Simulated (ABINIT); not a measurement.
Two runs on AgCl (Fm-3m).

The structure is cubic, space group Fm-3m (No. 225). Conventional cell: a = 5.545 Å, b = 5.545 Å, c = 5.545 Å, α = 90.00°, β = 90.00°, γ = 90.00°. Nearest to Ag lie 6 Cl at 2.77 Å. Nearest to Cl lie 6 Ag at 2.77 Å. Farther neighbours and most contacts between anions are not listed.

```xyz
2
Lattice="0.0000 2.7727 2.7727 2.7727 0.0000 2.7727 2.7727 2.7727 0.0000" Properties=species:S:1:pos:R:3 pbc="T T T"
Ag    0.0000    0.0000    0.0000
Cl    2.7727    2.7727    2.7727
```

The cell and positions are those that the Materials Project relaxed with its own functionals (PBE, PBE+U or r2SCAN), kept fixed.

The first (ABINIT, G0W0 on PBE, norm-conserving files, 4×4×4 mesh, 124 bands, screening to 163.3 eV, Godby-Needs plasmon pole) moved the gap on the mesh from 0.91 eV to 2.13 eV.

Q: What gap does the second give (ABINIT, evGW0 on PBE, norm-conserving files, 4×4×4 mesh, 124 bands, screening to 163.3 eV, Godby-Needs plasmon pole, carried to self-consistency)?

2.34 eV, that is +0.21 eV from the first. Updating the levels in G widens the gap a little.

The 4×4×4 mesh is coarse for this cell, which bears on the long-range parts of exchange and screening.

A d shell, filled or nearly so, lies near the gap. One-shot GW converges very slowly in bands there, not always from below, and on a semilocal start the gap tends to come out low; starts rich in exact exchange can overshoot instead.

Measured cost of this study's runs, whether or not they are used above (ABINIT, PBE, AgCl, 2 atoms, cutoff 37 Ha), all on 8 MPI ranks of Arm Neoverse V1, shared host:

| run | k-mesh | bands | screening cutoff | frequencies | runs | wall time |
| --- | --- | --- | --- | --- | --- | --- |
| SCF | 6×6×6 | – | – | – | 1 | 7.8 s |
| states at fixed density | 4×4×4 | 132 | – | – | 1 | 27 s |
| screening | 4×4×4 | 124 | 6 Ha | plasmon pole | 1 | 19 s |
| G0W0 self-energy | 4×4×4 | 124 | 6 Ha | plasmon pole | 1 | 6.2 s |
| evGW0 self-energy, one cycle | 4×4×4 | 124 | 6 Ha | plasmon pole | 3 | 82 to 83 s each |

Each time is that of one step. Some steps read the files of earlier runs, which need not all be listed here.

[Paths, hosts, dates, memory and timing lines, banners, echoed tables and standing remarks are left out of the program output.]

[Logs are printed without paths, hosts, clocks, repeated set-up lines and the standing remarks that a program may print on its own settings, such as how far it seeks lower states.]

[Runs of the session that timed out or met a known fault of the program may be left out.]

[Hosts, paths, dates, database ids (printed as entryN), source tags and the programs' standing remarks are cut or masked in the printed files.]

[G0W0 gaps are taken among the corrected bands and points alone; a level outside them can change the order at an edge.]

[Where the unnamed code stands beside ABINIT at settings called matched, ABINIT's density can come from a denser mesh and the files from another edition; pairs whose starting gaps differed by over 0.03 eV were left out, so agreement reads better than it is.]
